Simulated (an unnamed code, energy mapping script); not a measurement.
## MnS2 monolayer: exchange couplings from total energies

How strongly do the moments of MnS2 monolayer couple under PBE+U (4 eV)? The plan is to run several orders and fit a Heisenberg model.

Main program and level: unnamed code; PBE with U = 4 eV on Mn d, ortho-atomic projectors; plane waves, U on orthogonalised atomic orbitals unless named otherwise, collinear spin, no spin–orbit coupling.

## (1) The starting structure

The cell holds 3 atoms: 1 Mn and 2 S. Its edges and angles: a = 3.362 Å, b = 3.362 Å, c = 17.614 Å, α = 90.0°, β = 90.0°, γ = 120.0°. It derives from MnS2. one layer cut from the bulk crystal, unrelaxed, 15 A of vacuum. Vacuum lies along c.

The cell comes from a database of computed structures, and need not be the one that the compound takes in experiment.

The U corrects the self-interaction that lets semilocal functionals spread d and f electrons too far. Its value here is typed, not computed.

## (2) Which atoms carry moments

One run in the crystal's own cell, under PBE with U = 3.6 eV on Mn d, ortho-atomic projectors, shows which elements keep a moment. Transition or f elements with 0.3 μB or more enter the spin model; moments induced on other atoms do not.

The input, input.yaml:

```yaml
crystal:
  lattice:
    - [3.362157862, 0.0, 0.0]
    - [-1.681078931, 2.91171412, 0.0]
    - [0.0, 0.0, 17.614128]
  atoms:
    - { symbol: Mn, position: [0.0, 0.0, 0.5], spin: 4.5 }
    - { symbol: S, position: [0.333333333, 0.666666667, 0.574205] }
    - { symbol: S, position: [0.666666667, 0.333333333, 0.425795] }
magnetization:
  spin_polarized: true
kpoints:
  mp_grid: { grid: [9, 9, 1] }
hamiltonian:
  xc: pbe
  hubbard:
    sites: [{ species: Mn, l: d, u_eff: 3.6 }]
    projectors: ortho-atomic
scf:
  occupations: { method: fermi_dirac, width: 0.05 }
output:
  eigenvalues: true
```

Started as:

```bash
> dft run input.yaml --threads 4 --pin off --max-ram 8192MiB --backend cpu --events-out ev --progress --plain --runs-dir out
```

Numbers of over 12 decimals in the logs are rounded to 6 here.

The log of the run:

```text
Engine: dft, aarch64-unknown-linux-gnu
Pseudopotentials: kind: paw
Pseudopotential: Mn, paw, valence charge 15, recommended cutoff 420 eV (normal), Mn.paw
Pseudopotential: S, paw, valence charge 6, recommended cutoff 420 eV (normal), S.paw
Functional definition: PBE
  parameter kappa = 0.804
  parameter beta = 0.066725
  exchange = pbe_x(kappa = kappa, mu = beta*pi^2/3)
  correlation = pbe_c(beta = beta)
Crystal: 3 atoms, lattice volume = 172.436 Å³
Basis set: ecut = 420 eV, 3383 PW (Γ)
Bands: 20, of which v1, the nominal top of the filled ones, is band 14 counted from 1 (13 counted from 0)
Symmetry: 12 space group operations
Space group: P-3m1 (ITA 164), of the structure as read, at distance tolerance 5.6e-5 Å
Magnetic group: BNS 164.85 (UNI 1315), of the structure as read, at distance tolerance 5.6e-5 Å
k-points: 12 of 81
Non-local potential: Mn, projectors of the file, l = 0: 3, l = 1: 2, l = 2: 3, l = 3: 1
Non-local potential: S, projectors of the file, l = 0: 2, l = 1: 2, l = 2: 2
PAW form: soft (Blöchl's): semilocal exchange-correlation on the pseudo side does not see the compensation charge
PAW one-centre angular grid: Mn, 590 points (default); XC on 64 Gauss nodes
PAW one-centre angular grid: S, 110 points (default); XC on 64 Gauss nodes
Initial density: superposition of atomic densities (neutral atoms: chi_scale 0, normalization atom)
Starting moments: Σ|m| = 4.5 μB on 1 of 3 sites
Initial wavefunctions: pseudopotential atomic-orbital guess
Functional: x = pbe(κ = 0.804, μ = 0.219515), c = pbe(β = 0.066725)
SCF iter   1: F=—  HF=-5701.775783 eV  |F-HF|=—  |Δ(HF+E_count)|=         —  Δρ=2.30e-2 (↑2.30e-2 ↓1.97e-2)  dr2=8.93e-1  dr2_m=5.38e-1  M=3.041 μB ∫|m|=4.629 μB  β_m=0.30  ethr=3.10e-3  ⟨swp⟩=9.6  Hψ=3204  notcnv=0
preconditioner: auto → none  [insulator: Δε(μ)=0.190 eV  Ē_g=10.234 eV  σ=0.050 eV  W_gap=0.72  n_scr=10 (ndim 8)  ℏωp=12.3 eV  f_vac=0.643  D(μ)=0.54/eV (n_scr^D=4)  ε∞_Penn≈2.5]
SCF iter   2: F=—  HF=-5702.013389 eV  |F-HF|=—  |Δ(HF+E_count)|=   2.38e-1  Δρ=1.60e-2 (↑1.04e-2 ↓1.60e-2)  dr2=2.54e-1  dr2_m=2.27e-1  M=3.044 μB ∫|m|=4.614 μB  β_m=0.30  ethr=3.10e-3  ⟨swp⟩=2.6  Hψ=963  notcnv=0  defer=30
SCF iter   3: F=—  HF=-5702.216383 eV  |F-HF|=—  |Δ(HF+E_count)|=   2.03e-1  Δρ=1.35e-2 (↑1.35e-2 ↓1.01e-2)  dr2=1.59e-1  dr2_m=1.86e-1  M=3.007 μB ∫|m|=4.574 μB  β_m=0.30  ethr=9.43e-4  ⟨swp⟩=2.9  Hψ=855  notcnv=0  defer=37
SCF iter   4: F=—  HF=-5702.322875 eV  |F-HF|=—  |Δ(HF+E_count)|=   1.06e-1  Δρ=8.49e-3 (↑7.71e-3 ↓8.49e-3)  dr2=1.78e-2  dr2_m=9.64e-2  M=3.004 μB ∫|m|=4.541 μB  β_m=0.30  ethr=5.88e-4  ⟨swp⟩=2.8  Hψ=754  notcnv=0  defer=37
[...]
SCF iter  14: F=—  HF=-5702.500992 eV  |F-HF|=—  |Δ(HF+E_count)|=   1.80e-3  Δρ=9.04e-4 (↑9.04e-4 ↓3.57e-4)  dr2=3.31e-3  dr2_m=1.48e-4  M=3.000 μB ∫|m|=4.196 μB  β_m=0.44  ethr=5.83e-8  ⟨swp⟩=3.8  Hψ=1189  notcnv=0  defer=37
SCF iter  15: F=—  HF=-5702.500645 eV  |F-HF|=—  |Δ(HF+E_count)|=   3.47e-4  Δρ=1.43e-4 (↑1.29e-4 ↓1.43e-4)  dr2=1.62e-6  dr2_m=2.89e-5  M=3.000 μB ∫|m|=4.189 μB  β_m=0.72  ethr=5.83e-8  ⟨swp⟩=3.0  Hψ=1056  notcnv=0  defer=37
SCF iter  16: F=—  HF=-5702.500703 eV  |F-HF|=—  |Δ(HF+E_count)|=   5.84e-5  Δρ=3.13e-5 (↑3.13e-5 ↓2.29e-5)  dr2=4.86e-6  dr2_m=3.14e-7  M=3.000 μB ∫|m|=4.180 μB  β_m=0.62  ethr=6.00e-9  ⟨swp⟩=3.0  Hψ=993  notcnv=0  defer=37
SCF iter  17: F=—  HF=-5702.500703 eV  |F-HF|=—  |Δ(HF+E_count)|=   8.52e-7  Δρ=1.18e-5 (↑9.22e-6 ↓1.18e-5)  dr2=3.89e-7  dr2_m=1.36e-7  M=3.000 μB ∫|m|=4.180 μB  β_m=0.67  ethr=6.00e-9  ⟨swp⟩=2.7  Hψ=908  notcnv=0  defer=37
SCF iter  18: F=-5702.500703 eV  HF=-5702.500703 eV  |F-HF|=4.75e-8  |Δ(HF+E_count)|=   2.12e-7  Δρ=3.89e-6 (↑3.75e-6 ↓3.89e-6)  dr2=2.08e-9  dr2_m=2.07e-8  M=3.000 μB ∫|m|=4.179 μB  ethr=3.70e-10  ⟨swp⟩=6.0  Hψ=2053  notcnv=0
SCF 1 converged in 18 iterations: F = -5702.500703 eV  dr2 = 2.08e-9
[...]
SCF converged after 18 iterations
Magnetization: 3.0001 μB (15.0000 up, 12.0000 down)
Absolute magnetization: 4.1787 μB (∫|ρ↑−ρ↓|, with the PAW one-centre terms)
Spin contamination: 0.3338 ħ² per cell (⟨S²⟩ above its minimum at these occupations)
Per-site moments (μB) at R_I (Å): [(3.307089, 0.965323), (-0.211805, 0.965323), (-0.211805, 0.965323)]
Free energy (F): -5702.500703 eV
Harris-Foulkes:  -5702.500703 eV  (|F-HF|=4.75e-8)
Internal energy: -5702.498388 eV  (E = F + TS)
E sigma→0 (E₀):  -5702.499546 eV
Entropy (-TS):   -0.002315 eV (-0.772 meV/atom)
Fermi energy:    -1.243987 eV
--- Per-component energies (eV) ---
  E_band       = -593.308240
  E_kinetic    = 514.584475
  E_local      = -15311.594158  (includes V_loc(G=0)·N_el)
  E_nonlocal   = 300.175832
  E_hartree    = 7267.921563
  E_xc         = -307.221372
  E_vxc        = -319.386139  (∫ρ·V_xc dr)
  E_hubbard    = 1.895799  (on-site DFT+U / exact-exchange correction)
  E_vhub       = -6.057614  (the Hubbard potential's part of the band-sum identity)
  E_paw        = -2500.299536  (= ΣΔE_a)
  E_vpaw       = -306.872604  (= ΣTr[D̂ρ^β])
  E_aug_tail   = -0.000006  (compensation charges beyond the density's cutoff)
  E_ewald      = 4332.039016
  E_smearing   = -0.002315  (= −TS)
  E_closure    = -0.000000  (closes the sum)
  Σ components = -5702.500703   (vs F -5702.500703, Δ=0.00e0)
--- Band table (eV; the first three rows and the last of 24) ---
  k-point 0 ↑: bands = [... 10 lower, -5.9102, -4.0429, -2.4865, -1.3060, -1.3060, 0.3947, 0.3947, 3.7232, ... 2 higher]
  k-point 1 ↑: bands = [... 10 lower, -5.9539, -4.1174, -2.2963, -1.8838, -1.4691, -0.2663, 0.2848, 3.9743, ... 2 higher]
  k-point 2 ↑: bands = [... 10 lower, -6.1135, -4.3840, -2.9776, -2.1578, -1.9664, -1.0532, 0.1394, 4.5610, ... 2 higher]
  k-point 11 ↓: bands = [... 10 lower, -3.7335, -3.7335, 0.9009, 1.0889, 1.0889, 1.4390, 1.4390, 5.9309, ... 2 higher]
Occupation matrices written to <dir>
```

It took 1.9 s on 4 threads of Arm Neoverse V2, shared host; peak memory 0.48 GiB.

Spin moment in the sphere by atom:

```csv
atom,spin moment in the sphere (μB)
Mn1,3.31
S2,-0.21
S3,-0.21
```

The run ends ferromagnetic; Mn carries the moments.

## (3) One set of occupation matrices for all orders

A corrected shell can settle in several orbital fillings. One parallel run, with an occupation width a fifth wider than the orders use, therefore is to supply the occupation matrices. All orders start from them.

input.yaml: that of step 2 with these lines changed.

```diff
@@ -16,6 +16,6 @@
   hubbard:
-    sites: [{ species: Mn, l: d, u_eff: 3.6 }]
+    sites: [{ species: Mn, l: d, u_eff: 4.0 }]
     projectors: ortho-atomic
 scf:
-  occupations: { method: fermi_dirac, width: 0.05 }
+  occupations: { method: fermi_dirac, width: 0.06 }
 output:
```

The log of the run:

```text
[...]
Crystal: 3 atoms, lattice volume = 172.436 Å³
Basis set: ecut = 420 eV, 3383 PW (Γ)
Bands: 20, of which v1, the nominal top of the filled ones, is band 14 counted from 1 (13 counted from 0)
Symmetry: 12 space group operations
[...]
k-points: 12 of 81
[...]
Starting moments: Σ|m| = 4.5 μB on 1 of 3 sites
[...]
SCF iter   1: F=—  HF=-5701.567659 eV  |F-HF|=—  |Δ(HF+E_count)|=         —  Δρ=2.16e-2 (↑2.16e-2 ↓1.95e-2)  dr2=8.76e-1  dr2_m=4.88e-1  M=3.049 μB ∫|m|=4.711 μB  β_m=0.30  ethr=3.10e-3  ⟨swp⟩=9.4  Hψ=3181  notcnv=0
[...]
SCF iter  19: F=-5702.294276 eV  HF=-5702.294276 eV  |F-HF|=8.89e-9  |Δ(HF+E_count)|=   1.12e-7  Δρ=1.91e-6 (↑1.91e-6 ↓1.83e-6)  dr2=3.11e-9  dr2_m=4.93e-9  M=3.000 μB ∫|m|=4.310 μB  ethr=3.70e-10  ⟨swp⟩=5.6  Hψ=2077  notcnv=0
SCF 1 converged in 19 iterations: F = -5702.294276 eV  dr2 = 3.11e-9
[...]
SCF converged after 19 iterations
Magnetization: 3.0003 μB (15.0002 up, 11.9998 down)
Absolute magnetization: 4.3089 μB (∫|ρ↑−ρ↓|, with the PAW one-centre terms)
[...]
Per-site moments (μB) at R_I (Å): [(3.369770, 0.965323), (-0.235508, 0.965323), (-0.235508, 0.965323)]
Free energy (F): -5702.294276 eV
[...]
Internal energy: -5702.289243 eV  (E = F + TS)
E sigma→0 (E₀):  -5702.291760 eV
Entropy (-TS):   -0.005033 eV (-1.678 meV/atom)
Fermi energy:    -1.276159 eV
[...]
--- Band table (eV; the first three rows and the last of 24) ---
  k-point 0 ↑: bands = [... 10 lower, -6.1032, -4.1059, -2.4741, -1.2932, -1.2932, 0.3656, 0.3656, 3.7270, ... 2 higher]
  k-point 1 ↑: bands = [... 10 lower, -6.1372, -4.1739, -2.2876, -1.8806, -1.4614, -0.3013, 0.2565, 3.9782, ... 2 higher]
  k-point 2 ↑: bands = [... 10 lower, -6.2596, -4.4264, -3.0099, -2.1488, -1.9680, -1.1025, 0.1115, 4.5645, ... 2 higher]
  k-point 11 ↓: bands = [... 10 lower, -3.7143, -3.7143, 1.1012, 1.2090, 1.2090, 1.6164, 1.6164, 5.9347, ... 2 higher]
Occupation matrices written to <dir>
```

The job ended after 1.9 s (4 threads; peak memory 0.47 GiB; 6.5 s of CPU time).

Read from the output:

```
final state                       : ferromagnetic
electrons in the corrected shells : 5.461 e
largest moment                    : 3.37 μB
```

## (4) Order 1: parallel, cell A of 6 atoms

The parallel order is the zero of energy for this cell and mesh.

The input, input.yaml:

```yaml
crystal:
  lattice:
    - [3.362157862, 0.0, 0.0]
    - [-3.362157862, 5.82342824, 0.0]
    - [0.0, 0.0, 17.614128]
  atoms:
    - { symbol: Mn, position: [0.0, 0.0, 0.5], spin: 4.5 }
    - { symbol: Mn, position: [0.0, 0.5, 0.5], spin: 4.5 }
    - { symbol: S, position: [0.333333333, 0.333333334, 0.574205] }
    - { symbol: S, position: [0.333333333, 0.833333333, 0.574205] }
    - { symbol: S, position: [0.666666667, 0.166666666, 0.425795] }
    - { symbol: S, position: [0.666666667, 0.666666667, 0.425795] }
magnetization:
  spin_polarized: true
kpoints:
  mp_grid: { grid: [10, 5, 1] }
hamiltonian:
  xc: pbe
  hubbard:
    sites:
      - { species: Mn, l: d, u_eff: 4.0 }
      - { site: 0, l: d, u_eff: 4.0, starting_ns: [{ spin: up, occupation_matrix: mn1_major }, { spin: down, occupation_matrix: mn1_minor }] }
      - { site: 1, l: d, u_eff: 4.0, starting_ns: [{ spin: up, occupation_matrix: mn1_major }, { spin: down, occupation_matrix: mn1_minor }] }
    projectors: ortho-atomic
    occupation_matrices:
      mn1_major:
        matrix:
          - [0.991, 0.0, 0.0, 0.0, 0.0]
          - [0.0, 0.848, 0.0, 0.0, -0.099]
          - [0.0, 0.0, 0.848, -0.099, 0.0]
          - [0.0, 0.0, -0.099, 0.925, 0.0]
          - [0.0, -0.099, 0.0, 0.0, 0.925]
      mn1_minor:
        matrix:
          - [0.063, 0.0, 0.0, 0.0, 0.0]
          - [0.0, 0.262, 0.0, 0.0, 0.135]
          - [0.0, 0.0, 0.262, 0.135, 0.0]
          - [0.0, 0.0, 0.135, 0.168, 0.0]
          - [0.0, 0.135, 0.0, 0.0, 0.168]
scf:
  occupations: { method: fermi_dirac, width: 0.05 }
output:
  eigenvalues: true
  write_density: true
  write_potential: true
  elf: true
  volumetric_format: npy
```

The log of the run:

```text
[...]
Crystal: 6 atoms, lattice volume = 344.872 Å³
Basis set: ecut = 420 eV, 6743 PW (Γ)
Bands: 38, of which v1, the nominal top of the filled ones, is band 27 counted from 1 (26 counted from 0)
Symmetry: 8 space group operations
[...]
k-points: 18 of 50
[...]
Starting moments: Σ|m| = 9 μB on 2 of 6 sites
[...]
SCF iter   1: F=—  HF=-11403.709952 eV  |F-HF|=—  |Δ(HF+E_count)|=         —  Δρ=2.67e-2 (↑2.67e-2 ↓2.19e-2)  dr2=1.69e0  dr2_m=1.53e0  M=6.029 μB ∫|m|=8.689 μB  β_m=0.30  ethr=3.10e-3  ⟨swp⟩=11.4  Hψ=7621  notcnv=0
[...]
spin=Collinear: Resta preconditioning applied to the charge; magnetization (m = ρ↑ − ρ↓) channel mixes plain (no charge-response kernel on spin).
SCF iter   2: F=—  HF=-11404.046702 eV  |F-HF|=—  |Δ(HF+E_count)|=   3.37e-1  Δρ=1.78e-2 (↑1.41e-2 ↓1.78e-2)  dr2=6.91e-1  dr2_m=6.94e-1  M=6.031 μB ∫|m|=8.693 μB  β_m=0.30  ethr=3.10e-3  ⟨swp⟩=2.1  Hψ=1955  notcnv=0  defer=62
[...]
SCF iter  15: F=-11404.586547 eV  HF=-11404.586547 eV  |F-HF|=3.55e-10  |Δ(HF+E_count)|=   1.15e-8  Δρ=7.14e-7 (↑6.55e-7 ↓7.14e-7)  dr2=2.08e-9  dr2_m=1.16e-9  M=6.000 μB ∫|m|=8.601 μB  ethr=4.87e-11  ⟨swp⟩=1.0  Hψ=3771  notcnv=0
SCF 1 converged in 15 iterations: F = -11404.586547 eV  dr2 = 2.08e-9
[...]
WARN: The output density's exchange-correlation potential varies sharply where the density is thin. Do not read a vacuum level from v_tot or v_xc, or from such a field of the output density. On a cell that repeats whose density bears no net charge and no dipole along the vacuum's axis use v_es (v_loc + v_h of the components); under efield.dipole_correction with no amplitude use v_es + v_field, which holds any externa [...]
SCF converged after 15 iterations
an eigenvalue changed by more than its tolerance at an iteration that met the thresholds in force, so the SCF went on 1 time: the last check found none over its tolerance
Magnetization: 6.0001 μB (30.0000 up, 24.0000 down)
Absolute magnetization: 8.5990 μB (∫|ρ↑−ρ↓|, with the PAW one-centre terms)
[...]
Per-site moments (μB) at R_I (Å): [(3.365040, 0.965323), (3.365040, 0.965323), (-0.233346, 0.965323), (-0.233346, 0.965323), (-0.233346, 0.965323), (-0.233346, 0.965323)]
Free energy (F): -11404.586547 eV
[...]
Internal energy: -11404.581558 eV  (E = F + TS)
E sigma→0 (E₀):  -11404.584053 eV
Entropy (-TS):   -0.004989 eV (-0.831 meV/atom)
Fermi energy:    -1.240293 eV
[...]
--- Specified on-site occupations, and those of the state reported ---
  electrons in the specified blocks: 10.9200 specified, 10.9217 found
  site 1 (l=d) ↓: largest change of an orbital's occupation 0.0009; electrons 0.9230 specified, 0.9247 found; spectral distance 0.0014
[...]
site 1 (l=d) ↑: largest change of an orbital's occupation 0.0004; electrons 4.5370 specified, 4.5362 found; spectral distance 0.0006
[...]
--- Band table (eV; the first three rows and the last of 36) ---
  k-point 0 ↑: bands = [... 23 lower, -4.5998, -4.1065, -3.3522, -3.2400, -2.4736, -1.2930, -1.2930, -0.2894, ... 7 higher]
  k-point 1 ↑: bands = [... 23 lower, -4.5494, -4.1606, -3.1681, -2.9956, -2.3156, -1.7851, -1.4287, -0.4472, ... 7 higher]
  k-point 2 ↑: bands = [... 23 lower, -4.3606, -3.7162, -2.7994, -2.6680, -2.4397, -2.0767, -1.8443, -1.0486, ... 7 higher]
  k-point 17 ↓: bands = [... 23 lower, -3.2356, 0.7745, 0.7745, 0.9341, 0.9341, 1.4111, 1.4111, 1.7973, ... 7 higher]
Occupation matrices written to <dir>
```

It took 13 s on 4 threads; peak memory 1.1 GiB; 49 s of CPU time.

Spin moment in the sphere by atom:

```csv
atom,spin moment in the sphere (μB)
Mn1,3.37
Mn2,3.37
S3,-0.23
S4,-0.23
S5,-0.23
S6,-0.23
```

The run ends ferromagnetic.

Spin density in the cb plane at fractional x = 0.000, with atoms of Mn within 0.2 Å of it.

Ten even steps from '0' (0.0 e/Å³) to '9' (5.4 e/Å³), each cell a mean:
```
00000000000000000000146200000000000000000000
00000000000000000000001000000000000000000000
00000000000000000000000000000000000000000000
00000000000000000000000000000000000000000000
00000000000000000000000000000000000000000000
00000000000000000000000000000000000000000000
00000000000000000000012100000000000000000000
00000000000000000000179300000000000000000000
00000000000000000000146200000000000000000000
00000000000000000000001000000000000000000000
00000000000000000000000000000000000000000000
00000000000000000000000000000000000000000000
00000000000000000000000000000000000000000000
00000000000000000000000000000000000000000000
00000000000000000000012100000000000000000000
00000000000000000000179300000000000000000000
```
Columns run along c (17.6 Å), rows up along b (6.7 Å). Atoms in or near the plane, at fractional coordinates: Mn at (0.50, 0.00), Mn at (0.50, 0.50).

ELF in the cb plane at fractional x = 0.000, with atoms of Mn within 0.2 Å of it. It is the smooth field of the valence electrons, not physical close to the nuclei.

Values, 9 rows by 16 columns, each cell a mean:
```
0.00 0.00 0.00 0.00 0.00 0.03 0.18 0.35 0.42 0.21 0.04 0.00 0.00 0.00 0.00 0.00
0.00 0.00 0.00 0.00 0.01 0.24 0.66 0.46 0.36 0.68 0.33 0.02 0.00 0.00 0.00 0.00
0.00 0.00 0.00 0.00 0.02 0.29 0.71 0.51 0.41 0.73 0.39 0.03 0.00 0.00 0.00 0.00
0.00 0.00 0.00 0.00 0.00 0.06 0.29 0.32 0.34 0.32 0.08 0.00 0.00 0.00 0.00 0.00
0.00 0.00 0.00 0.00 0.00 0.01 0.08 0.44 0.57 0.09 0.01 0.00 0.00 0.00 0.00 0.00
0.00 0.00 0.00 0.00 0.00 0.11 0.43 0.34 0.30 0.46 0.16 0.01 0.00 0.00 0.00 0.00
0.00 0.00 0.00 0.00 0.02 0.33 0.74 0.53 0.43 0.76 0.43 0.03 0.00 0.00 0.00 0.00
0.00 0.00 0.00 0.00 0.01 0.17 0.55 0.39 0.31 0.58 0.24 0.01 0.00 0.00 0.00 0.00
0.00 0.00 0.00 0.00 0.00 0.01 0.11 0.40 0.51 0.13 0.02 0.00 0.00 0.00 0.00 0.00
```
Columns run along c (17.6 Å), rows up along b (6.7 Å). Atoms in or near the plane, at fractional coordinates: Mn at (0.50, 0.00), Mn at (0.50, 0.50).

(Part 1 of 3 ends here.)

[Logs and program files are shortened in this print: banners, set-up blocks, solver, clock and traceback lines can be left out without a mark of their own.]

[Logs are printed without paths, hosts, clocks, repeated set-up lines and the standing remarks that a program may print on its own settings, such as how far it seeks lower states.]

[Hosts, paths, dates, database ids (printed as entryN), source tags and the programs' standing remarks are cut or masked in the printed files.]

[Where a cell is said to come from a database of computed structures, the database is the Materials Project.]
